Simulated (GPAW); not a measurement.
**Optical response of MoSe2**

Wanted: where MoSe2 starts to absorb, how strongly, and its refractive index. The cell comes from an older database entry, whose edges can differ from later determinations, mostly by under a per cent.

Method: DFT, LDA, plane-wave PAW (GPAW data sets), scalar-relativistic, RPA, optical limit, in GPAW 26.7.0.

The database entry behind the starting cell has ideal inner coordinates that were not refined, so it need not match the best structure at ambient conditions.

### Step 1. The starting structure

It takes space group P6_3/mmc (No. 194, hexagonal). Conventional cell: a = 3.288 Å, b = 3.288 Å, c = 12.900 Å, α = 90.00°, β = 90.00°, γ = 120.00°. Mo has 6 Se at 2.49 Å nearest. Nearest to Se lie 3 Mo at 2.49 Å. Farther neighbours and most contacts between anions are not listed.

### Step 2. Ground state

The self-consistent density comes first; it also tells whether there is a gap, which decides the occupations and the need for a Drude term.

This step: DFT, LDA, plane-wave PAW (GPAW data sets), scalar-relativistic, ground state (GPAW 26.7.0).

The input, gs.py:

```python
from ase import Atoms
from ase.dft.bandgap import bandgap
from gpaw import GPAW, PW, FermiDirac

atoms = Atoms(['Mo', 'Mo', 'Se', 'Se', 'Se', 'Se'],
              cell=[[3.288000000000, 0.000000000000, 0.000000000000],
                    [-1.644000000000, 2.847491527600, 0.000000000000],
                    [0.000000000000, 0.000000000000, 12.900000000000]],
              scaled_positions=[[0.666666666700, 0.333333333300, 0.750000000000],
                                [0.333333333300, 0.666666666700, 0.250000000000],
                                [0.666666666700, 0.333333333300, 0.375000000000],
                                [0.333333333300, 0.666666666700, 0.875000000000],
                                [0.666666666700, 0.333333333300, 0.125000000000],
                                [0.333333333300, 0.666666666700, 0.625000000000]],
              pbc=[True, True, True])
atoms.calc = GPAW(mode=PW(500), xc='LDA', kpts={'size': (9, 9, 2), 'gamma': True},
                  occupations=FermiDirac(0.05), maxiter=150, txt='gs.txt')
print('energy (eV)', atoms.get_potential_energy())
print('Fermi level (eV)', atoms.calc.get_fermi_level())
print('valence electrons', atoms.calc.get_number_of_electrons())
print('gap (eV)', bandgap(atoms.calc, output=None)[0])
print('direct gap (eV)', bandgap(atoms.calc, direct=True, output=None)[0])
atoms.calc.write('gs.gpw')
```

The run is started by

```sh
$ OMP_NUM_THREADS=1 python gs.py
```

Numbers of over 12 decimals in the logs are rounded to 6 here.

The log of the run:

```text
__  _  _
 | _ |_)|_||  |
 |__||  | ||/\| - 26.7.0

Versions:
  Python: 3.12.14
  ASE:    3.29.0
  Numpy:  2.5.5
  Scipy:  1.18.1
  Libxc:  7.0.0

Input parameters:
  mode=PW(ecut=500.0),
  kpts=MonkhorstPack(size=(9, 9, 2), gamma=True),
  maxiter=150,
  occupations=Occupations(name='fermi-dirac', width=0.05, fixmagmom=False),
  xc=XC(name='LDA')

Diagonalizing LCAO Hamiltonian
Converting LCAO to pw mode

        Se

           Mo

        Se

           Se

        Mo

           Se

Atoms  # Å, Bohr magnetons
|   | symbol |         x |        y |         z |    initial magnetic moments |
| 0 |     Mo |  1.644000 | 0.949164 |  9.675000 | ( 0.0000,  0.0000,  0.0000) |
| 1 |     Mo | -0.000000 | 1.898328 |  3.225000 | ( 0.0000,  0.0000,  0.0000) |
| 2 |     Se |  1.644000 | 0.949164 |  4.837500 | ( 0.0000,  0.0000,  0.0000) |
| 3 |     Se | -0.000000 | 1.898328 | 11.287500 | ( 0.0000,  0.0000,  0.0000) |
| 4 |     Se |  1.644000 | 0.949164 |  1.612500 | ( 0.0000,  0.0000,  0.0000) |
| 5 |     Se | -0.000000 | 1.898328 |  8.062500 | ( 0.0000,  0.0000,  0.0000) |

Unit cell  # Å
| periodic |         x |        y |         z |   lengths |     angles |
|      yes |  3.288000 | 0.000000 |  0.000000 |  3.288000 |  90.000000 |
|      yes | -1.644000 | 2.847492 |  0.000000 |  3.288000 |  90.000000 |
|      yes |  0.000000 | 0.000000 | 12.900000 | 12.900000 | 120.000000 |

Number of symmetries: 12
Symmetry operations  # r_c * U_cc + t_c -> r_c
|    | kind |            matrix            |
|  0 |  σ   |  1, 1, 0,  0,-1, 0,  0, 0, 1 |
|  1 |  S6  |  1, 1, 0, -1, 0, 0,  0, 0,-1 |
|  2 |  E   |  1, 0, 0,  0, 1, 0,  0, 0, 1 |
|  3 |  C2  |  1, 0, 0, -1,-1, 0,  0, 0,-1 |
|  4 |  C2  |  0, 1, 0,  1, 0, 0,  0, 0,-1 |
|  5 |  C3  |  0, 1, 0, -1,-1, 0,  0, 0, 1 |
|  6 |  S6  |  0,-1, 0,  1, 1, 0,  0, 0,-1 |
|  7 |  σ   |  0,-1, 0, -1, 0, 0,  0, 0, 1 |
|  8 |  σ   | -1, 0, 0,  1, 1, 0,  0, 0, 1 |
|  9 |  i   | -1, 0, 0,  0,-1, 0,  0, 0,-1 |
| 10 |  C3  | -1,-1, 0,  1, 0, 0,  0, 0, 1 |
| 11 |  C2  | -1,-1, 0,  0, 1, 0,  0, 0,-1 |

BZ-sampling:
  Number of BZ points: 162
  Number of IBZ points: 24

  Monkhorst-Pack size: [9, 9, 2]
  Monkhorst-Pack shift: [0.0, 0.0, 0.25]

K-points  # in reciprocal-cell coordinates
|     |                                coordinates |     weight |
|   0 | (  0.00000000,   0.00000000,   0.00000000) | 0.00617284 |
|   1 | (  0.00000000,   0.00000000,   0.50000000) | 0.00617284 |
|   2 | (  0.11111111,   0.00000000,   0.00000000) | 0.03703704 |
|   3 | (  0.11111111,   0.00000000,   0.50000000) | 0.03703704 |
|   4 | (  0.22222222,  -0.11111111,   0.00000000) | 0.03703704 |
|   5 | (  0.22222222,  -0.11111111,   0.50000000) | 0.03703704 |
|   6 | (  0.22222222,   0.00000000,   0.00000000) | 0.03703704 |
|   7 | (  0.22222222,   0.00000000,   0.50000000) | 0.03703704 |
|   8 | (  0.33333333,  -0.11111111,   0.00000000) | 0.07407407 |
|   9 | (  0.33333333,  -0.11111111,   0.50000000) | 0.07407407 |
| ... |                                            |            |
|  23 | (  0.44444444,   0.44444444,   0.50000000) | 0.03703704 |

Plane wave coefficients: 3114
Cutoff: 500.0 eV

Spin-components: 1 (collinear spins)
Bands:           36
Projectors:      32
Spin-degeneracy: 2
Datatype:        complex128

Parallelization:
  kpt:    1
  domain: 1
  band:   1

Density:
  Valence electrons: 52.0
  Components: 1
  Grid points: [18 18 70]
  Charge: 0.0  # |e|

Potential:
  Grid points: [18 18 70]

species:
  Mo:
    name:    Molybdenum
    id:
    Z:       42.0
    valence: 14
    core:    28
    charge:  0.0  # [|e|]
    compensation charges:
      type: gauss
      rc: 0.38  # [Å]
      lmax: 2
    cutoffs:
      filter: 2.16  # [Å]
      core: 1.42  # [Å]
    projectors
    | kind |    occ | energy [eV] | rcut [Å] |
    |   4s |  2.000 |     -64.384 |    1.238 |
    |   5s |  1.000 |      -4.319 |    1.238 |
    |   4p |  6.000 |     -38.595 |    1.296 |
    |   5p |  0.000 |      -1.161 |    1.296 |
    |   4d |  5.000 |      -3.933 |    1.296 |
    |    d |        |      23.278 |    1.296 |

    Using partial waves for Mo as LCAO basis

  Se:
    name:    Selenium
    id:
    Z:       34.0
    valence: 6
    core:    28
    charge:  0.0  # [|e|]
    compensation charges:
      type: gauss
      rc: 0.27  # [Å]
      lmax: 2
    cutoffs:
      filter: 1.77  # [Å]
      core: 2.67  # [Å]
    projectors
    | kind |    occ | energy [eV] | rcut [Å] |
    |   4s |  2.000 |     -17.472 |    0.847 |
    |   4p |  4.000 |      -6.656 |    1.005 |
    |    s |        |       9.739 |    0.847 |
    |    p |        |      20.555 |    1.005 |
    |    d |        |       0.000 |    0.847 |

    Using partial waves for Se as LCAO basis

Reference energy: -484108.320637  # eV

eigensolver:
  PPCG
  Converge bands: occupied
  niter=2

density mixing:
  MSR1-Mixer
  Pratt-step length: 0.05
  Maximum mixing coefficient: 0.75
  Old densities: 10
  SVD Regularization: 0.005
  Good broyden scale: 1.0
  Trust region scale: 1.0
  Backstep threshold: 4.0
  History deletion threshold: 6.0
  Fourier metric: weight=20.0, sigma=0.015

occupation numbers:
  Fermi-Dirac:
    width: 0.0500  # eV

poisson solver:
  ecut: 4000.0  # eV

xc functional:
  name: None

convergence criteria:
- Maximum [total energy] change in last 3 cyles: 0.0005 eV / valence electron
- Maximum integral of absolute [dens]ity change: 0.0001 electrons / valence electron
- Maximum integral of absolute [eigenst]ate change: 4e-08 eV^2 / valence electron
maximum number of iterations: 150

SCF iterations
|iter     |      energy | eigst |  dens |
|iter:   1||  -48.241352 | +0.26 |       |
|iter:   2||  -47.573595 | -1.48 | -1.05 |
|iter:   3||  -46.172496 | -1.22 | -1.11 |
|iter:   4||  -46.021884 | -1.88 | -1.48 |
|iter:   5||  -46.015446 | -2.84 | -1.88 |
|iter:   6||  -46.007681c| -3.33 | -2.18 |
|iter:   7||  -46.007690c| -5.00 | -3.10 |
|iter:   8||  -46.007692c| -5.93 | -3.58 |
|iter:   9||  -46.007692c| -7.06 | -4.40c|
|iter:  10||  -46.007692c| -7.55c| -5.14c|

Converged in 10 steps
SCF loop duration: 56.121 s (5.612 s/step)
Energy contributions relative to reference atoms: (reference = -484108.320637)

Energy contributions:
  Kinetic:          22.811944
  Coulomb:         -29.920846
  Zero:             -0.560449
  External:          0.000000
  Xc:              -38.338337
  Entropy:          -0.000010
  Spinorbit:         0.000000
  ----------------------------
  Free energy:     -46.007697
  Extrapolated:    -46.007692

dipole moment: (0.000025, 0.000043, 0.000197)  # |e|*Ang

Fermi level: 8.518
Eigenvalues  # (at kpt = [0.000, 0.000, 0.000])
| band index |      eig [eV] | occ [0-2] |
|          0 |       -53.036 |     2.000 |
|        ... |               |           |
|         18 |         5.233 |     2.000 |
|         19 |         6.287 |     2.000 |
|         20 |         6.287 |     2.000 |
|         21 |         6.326 |     2.000 |
|         22 |         6.326 |     2.000 |
|         23 |         7.048 |     2.000 |
|         24 |         7.289 |     2.000 |
|         25 |         8.159 |     1.998 |
|         26 |        10.545 |     0.000 |
|         27 |        10.545 |     0.000 |
|         28 |        10.594 |     0.000 |
|         29 |        10.594 |     0.000 |
|         30 |        10.827 |     0.000 |
|         31 |        10.827 |     0.000 |
|         32 |        11.002 |     0.000 |
|         33 |        11.002 |     0.000 |
|        ... |               |           |
|         35 |        13.647 |     0.000 |

Gap: 0.847 eV
Transition (v -> c):
  (s=0, k=0, n=25, [0.00, 0.00, 0.00]) -> (s=0, k=12, n=26, [0.33, 0.33, 0.00])
Direct/indirect transitions are different
Direct gap: 1.361 eV
Transition at: (s=0, k=12, n=25, [0.33, 0.33, 0.00])

--- standard output ---
energy (eV) -46.007692
Fermi level (eV) 8.517524
valence electrons 52.0
gap (eV) 0.847043
direct gap (eV) 1.360876
```

Elapsed: 62 s, on 1 thread of Arm Neoverse V1, shared host; peak memory 0.22 GiB.

Numbers from this step:

| Item | Value |
| --- | --- |
| energy | -46.01 eV |
| Fermi energy | 8.518 eV |
| gap on the k-mesh | 0.8470 eV |
| direct gap on the mesh | 1.361 eV |
| electrons | 52 |

There is a gap, 0.85 eV on this mesh (points off the mesh can give less), so no carriers' term is needed.

### Step 3. Bands for the response

The response needs many more empty bands than the density does.

This step: DFT, LDA, plane-wave PAW (GPAW data sets), scalar-relativistic, bands at fixed density (GPAW 26.7.0).

The input, nscf.py:

```python
from ase.dft.bandgap import bandgap
from gpaw import GPAW, FermiDirac

calc = GPAW('gs.gpw').fixed_density(kpts={'size': (12, 12, 3), 'gamma': True}, nbands=86, convergence={'bands': 80},
                                    occupations=FermiDirac(0.001), txt='nscf.txt')
print('gap (eV)', bandgap(calc, output=None)[0])
print('direct gap (eV)', bandgap(calc, direct=True, output=None)[0])
print('top band over the Fermi level (eV)', min(calc.get_eigenvalues(kpt=k)[79] for k in range(len(calc.get_ibz_k_points()))) - calc.get_fermi_level())
calc.write('full.gpw', mode='all')
```

The run is started by

```sh
$ OMP_NUM_THREADS=1 python nscf.py
```

The log of the run:

```text
Diagonalizing LCAO Hamiltonian
Converting LCAO to pw mode
convergence criteria:
- Maximum integral of absolute [eigenst]ate change: 4e-08 eV^2 / valence electron
maximum number of iterations: 150

SCF iterations
|iter     |      energy | eigst |  dens |
|iter:   1||             | +3.40 |       |
|iter:   2||             | +2.21 |       |
|iter:   3||             | +1.33 |       |
|iter:   4||             | +0.49 |       |
|iter:   5||             | -0.17 |       |
|iter:   6||             | -0.75 |       |
|iter:   7||             | -1.25 |       |
|iter:   8||             | -1.73 |       |
|iter:   9||             | -2.24 |       |
|iter:  10||             | -2.72 |       |
|iter:  11||             | -3.21 |       |
|iter:  12||             | -3.69 |       |
|iter:  13||             | -4.18 |       |
|iter:  14||             | -4.69 |       |
|iter:  15||             | -5.21 |       |
|iter:  16||             | -5.73 |       |
|iter:  17||             | -6.22 |       |
|iter:  18||             | -6.69 |       |
|iter:  19||             | -7.10 |       |
|iter:  20||             | -7.45c|       |
SCF steps: 20
  __  _  _
 | _ |_)|_||  |
 |__||  | ||/\| - 26.7.0

Versions:
  Python: 3.12.14
  ASE:    3.29.0
  Numpy:  2.5.5
  Scipy:  1.18.1
  Libxc:  7.0.0

Input parameters:
  mode=PW(ecut=500.0),
  convergence={'bands': 80},
  gpts=array([18, 18, 70]),
  kpts=MonkhorstPack(size=(12, 12, 3), gamma=True),
  maxiter=150,
  nbands=86,
  occupations=Occupations(name='fermi-dirac', width=0.001, fixmagmom=False),
  parallel={},
  xc=XC(name='LDA')

--- standard output ---
gap (eV) 0.822362
direct gap (eV) 1.360876
top band over the Fermi level (eV) 24.577273
```

Run time: 9.2 min. Hardware: 1 thread; peak memory 0.44 GiB.

Read-outs, printed or worked out from the files:

```
gap on the k-mesh : 0.8224 eV
```

### Step 4. Dielectric function, RPA

Local fields let the induced charge screen the field inside the cell, which as a rule lowers ε, most along directions where the density is uneven.

This step: DFT, LDA, plane-wave PAW (GPAW data sets), scalar-relativistic, RPA, optical limit (GPAW 26.7.0).

The input, df.py:

```python
from gpaw.response.df import DielectricFunction

df = DielectricFunction('full.gpw', frequencies={'type': 'nonlinear', 'domega0': 0.03, 'omega2': 8},
                        ecut=50,
                        eta=0.15,
                        nbands=80,
                        txt='df.txt')
for direction in ['x', 'z']:
    df.get_dielectric_function(xc='RPA', direction=direction, filename=f'df_{direction}.csv')
```

The run is started by

```sh
$ OMP_NUM_THREADS=1 python df.py
```

The log of the run:

```text
Using integrator: PointIntegrator
NonLinearFrequencyDescriptor(from 0.000 to 89.005 eV, 530 points)
Nonperiodic BCs:  [False False False]
Using integrator: PointIntegrator
NonLinearFrequencyDescriptor(from 0.000 to 89.005 eV, 530 points)
Nonperiodic BCs:  [False False False]

Calculating chi0 body with:
    Ground state adapter containing:
    Number of spins: 1
    Number of kpoints: 432
    Number of irreducible kpoints: 50
    Number of completely occupied states: 26
    Number of partially occupied states: 26

    Linear response parametrization:
    q_c: [0.0, 0.0, 0.0]
    Number of frequency points: 530
    Planewave cutoff: 50.0
    Number of bands: 80
    Number of planewaves: 81
    Broadening (eta): 0.15

Integrating chi0 body.

Symmetries of q_c:
    Direct symmetries (Uq -> q): 12
    Indirect symmetries (TUq -> q): 0
In total 12 allowed symmetries.

50 groups of equivalent kpoints. 88.425926% reduction.

Integral kind: spectral function

Calculating chi0 optical extensions with:
    Ground state adapter containing:
    Number of spins: 1
    Number of kpoints: 432
    Number of irreducible kpoints: 50
    Number of completely occupied states: 26
    Number of partially occupied states: 26

    Linear response parametrization:
    Number of frequency points: 530
    Planewave cutoff: 50.0
    Number of bands: 80
    Number of planewaves: 81
    Broadening (eta): 0.15
Integrating chi0 head and wings.

Symmetries of q_c:
    Direct symmetries (Uq -> q): 12
    Indirect symmetries (TUq -> q): 0
In total 12 allowed symmetries.

50 groups of equivalent kpoints. 88.425926% reduction.

Integral kind: spectral function wings
```

Wall time 81 s (1 thread); peak memory 0.42 GiB.

Read-outs, printed or worked out from the files:

```
electronic dielectric constant ε∞, mean over x, y and z (by symmetry where fewer were run) : 12.43
main peak of Im epsilon, first axis                                                        : 2.787 eV
```

The Im ε has structure finer than the step of the table below, so its rows give means over 0.5 eV, whole bins alone (the curve runs from 0 to 14.0 eV). Peaks (eV: height): E ∥ x 2.78: 22.1; E ∥ z 2.43: 6.91, 7.38: 5.86, 9.42: 7.31.

Values under the direct gap are tails of Lorentzian lines. Im ε against photon energy; means over each step:

```csv
photon energy (eV),E ∥ x,E ∥ z
0.5,0.278,0.0639
1.0,0.922,0.164
1.5,3.66,0.443
2.0,8.98,2.56
2.5,18.5,5.84
3.0,19.9,4.45
3.5,15.8,3.72
4.0,14.3,3.46
4.5,12.6,2.76
5.0,10.1,2.91
5.5,7.99,2.91
6.0,7.20,3.38
6.5,5.41,3.47
7.0,3.94,4.66
7.5,3.01,5.34
8.0,2.38,4.26
8.5,2.75,5.20
9.0,3.26,6.67
9.5,3.98,6.80
10.0,4.10,5.64
10.5,3.91,5.49
11.0,3.63,5.09
11.5,2.81,4.14
12.0,2.38,3.34
12.5,2.04,2.61
13.0,2.04,2.02
13.5,1.55,1.72
```

Table of Re ε by photon energy:

```csv
photon energy (eV),E ∥ x,E ∥ z
0.0,15.2,6.94
0.5,15.6,7.04
1.0,17.2,7.39
1.5,19.4,8.21
2.0,21.1,10.4
2.5,18.5,6.01
3.0,6.73,4.60
3.5,4.10,4.83
4.0,1.32,4.03
4.5,-1.27,4.28
5.0,-2.05,4.57
5.5,-2.52,4.68
6.0,-1.94,4.71
6.5,-3.05,4.82
7.0,-2.16,5.37
7.5,-1.70,3.09
8.0,-0.470,3.47
8.5,0.416,4.78
9.0,0.884,3.13
9.5,0.632,0.789
10.0,-0.254,0.198
10.5,-0.341,0.156
11.0,-1.34,-0.756
11.5,-1.24,-1.44
12.0,-1.28,-1.31
12.5,-0.727,-1.37
13.0,-1.11,-1.09
13.5,-0.875,-0.376
```

The reflectivity at normal incidence has structure finer than the step of the table below, so its rows give means over 0.5 eV, whole bins alone (the curve runs from 0 to 14.0 eV). Peaks (eV: height): E ∥ x 2.82: 50.5, 6.39: 49.0, 11.18: 39.4, 13.17: 37.8; E ∥ z 2.36: 31.1, 7.38: 26.4, 9.48: 34.1, 12.34: 39.0.

Table of reflectivity at normal incidence by photon energy; means over each step:

| photon energy (eV) | E ∥ x (%) | E ∥ z (%) |
| --- | --- | --- |
| 0.5 | 35.6 | 20.5 |
| 1.0 | 37.5 | 21.4 |
| 1.5 | 40.5 | 23.5 |
| 2.0 | 43.9 | 28.1 |
| 2.5 | 48.6 | 28.0 |
| 3.0 | 49.3 | 22.5 |
| 3.5 | 46.3 | 20.4 |
| 4.0 | 46.4 | 18.7 |
| 4.5 | 47.9 | 16.8 |
| 5.0 | 46.8 | 17.7 |
| 5.5 | 45.9 | 18.0 |
| 6.0 | 44.7 | 19.4 |
| 6.5 | 47.9 | 19.9 |
| 7.0 | 44.0 | 23.6 |
| 7.5 | 40.0 | 24.9 |
| 8.0 | 27.0 | 21.1 |
| 8.5 | 19.8 | 24.5 |
| 9.0 | 20.3 | 29.3 |
| 9.5 | 24.8 | 32.9 |
| 10.0 | 29.3 | 31.7 |
| 10.5 | 30.3 | 32.0 |
| 11.0 | 36.6 | 35.4 |
| 11.5 | 36.5 | 38.1 |
| 12.0 | 37.5 | 37.3 |
| 12.5 | 32.4 | 37.9 |
| 13.0 | 35.8 | 35.2 |
| 13.5 | 34.8 | 25.3 |

Refractive index n and extinction k against photon energy:

```
photon energy (eV)  n, E ∥ x  k, E ∥ x  n, E ∥ z  k, E ∥ z
                 0      3.89         0      2.64         0
                 1      4.14    0.0993      2.72    0.0292
                 2      4.67     0.896      3.24     0.353
                 3      3.70      2.64      2.36     0.988
                 4      2.74      2.49      2.16     0.786
                 5      2.05      2.50      2.23     0.643
                 6      1.67      2.18      2.30     0.755
                 7      1.05      1.80      2.49     0.918
                 8     0.994      1.21      2.12      1.00
                 9      1.46      1.11      2.30      1.47
                10      1.43      1.52      1.70      1.64
                11      1.15      1.64      1.47      1.71
                12     0.852      1.42      1.07      1.57
                13     0.789      1.32     0.770      1.30
```

Values under the direct gap are tails of Lorentzian lines. Im ε, E ∥ x against photon energy; read off at these points:

| photon energy (eV) | without local fields | with local fields |
| --- | --- | --- |
| 0.00 | 0 | 0 |
| 0.50 | 0.297 | 0.269 |
| 1.00 | 0.927 | 0.823 |
| 1.50 | 4.29 | 3.69 |
| 2.00 | 9.65 | 8.38 |
| 2.50 | 20.1 | 18.9 |
| 2.74 | 22.5 | 21.9 |
| 2.78 | 22.5 | 22.1 |
| 3.00 | 19.1 | 19.5 |
| 3.50 | 14.7 | 15.4 |
| 4.00 | 13.8 | 13.6 |
| 4.50 | 13.8 | 13.0 |
| 5.00 | 11.0 | 10.2 |
| 5.50 | 8.60 | 7.73 |
| 6.00 | 7.70 | 7.29 |
| 6.50 | 5.16 | 5.23 |
| 7.00 | 3.85 | 3.79 |
| 7.50 | 2.98 | 2.97 |
| 8.00 | 2.42 | 2.40 |
| 8.50 | 3.07 | 2.87 |
| 9.00 | 3.66 | 3.25 |
| 9.50 | 4.88 | 4.12 |
| 10.00 | 5.12 | 4.35 |
| 10.50 | 4.79 | 3.97 |
| 11.00 | 4.34 | 3.78 |
| 11.50 | 3.33 | 2.88 |
| 12.00 | 2.78 | 2.41 |
| 12.50 | 2.40 | 1.98 |
| 13.00 | 2.39 | 2.08 |
| 13.50 | 1.83 | 1.51 |

From ε follow the optical constants at some laser and lamp lines:

```csv
wavelength (nm),n x,k x,R (%) x,1/α x,n z,k z,R (%) z,1/α z
1064,4.26,0.156,38.5,542 nm,2.75,0.038,21.8,2.2 µm
800,4.45,0.431,40.4,148 nm,2.89,0.079,23.6,808 nm
633,4.64,0.879,43.0,57 nm,3.20,0.290,27.8,173 nm
365,3.16,2.467,46.0,12 nm,2.34,0.769,20.3,38 nm
308,2.74,2.469,45.4,9.9 nm,2.15,0.778,18.4,31 nm
248,2.05,2.498,47.3,7.9 nm,2.23,0.643,17.8,31 nm
193,1.28,2.197,48.9,7.0 nm,2.31,0.740,19.7,21 nm
```

Below the direct gap, k and the depth come from the tails of the Lorentzian lines, not from transitions.

Rows near the edge hang on the gap, which this functional as a rule makes too small, and phonon-assisted absorption is left out.

### Step 5. What came out

```yaml
electronic_dielectric_constant_eps_infinity_mean_over_x_y_and_z_by_symmetry_where_fewer_were_run_rpa: 12.4
main_peak_of_im_epsilon_first_axis: 2.79 eV
```

At this level (LDA, RPA) MoSe2 has a mean ε∞ = 12.4 and n = 4.04 at 1550 nm (E ∥ x), and Im ε peaks at 2.8 eV (E ∥ x). On the mesh the gap is 0.82 eV and the least direct gap 1.36 eV, so on this mesh the band edges lie at different points. Local fields change the static value along x from 15.99 to 15.17 (-5 %). Distinct maxima of Im ε, read by a parabola through the highest points, lie at 2.79 eV (22) and 9.96 eV (4.4) for E ∥ x. The static values by axis are 15.17 (x), 6.94 (z). Excitons and phonon-assisted transitions are missing; LDA gaps are as a rule too small, which pulls the onset down and ε∞ up. The sum runs over mesh points, so small or evenly spaced maxima can still be ripples of the mesh. In this version of GPAW the matrix elements of the optical limit are incomplete, which can lower ε − 1 by up to a tenth where first-row anions or d states rule, and shift it by more in d metals.

[Machine, clock and banner lines and Python warnings are left out of the logs.]

[Logs are printed without paths, hosts, clocks, repeated set-up lines and the standing remarks that a program may print on its own settings, such as how far it seeks lower states.]

[Hosts, paths, dates, database ids (printed as entryN), source tags and the programs' standing remarks are cut or masked in the printed files.]
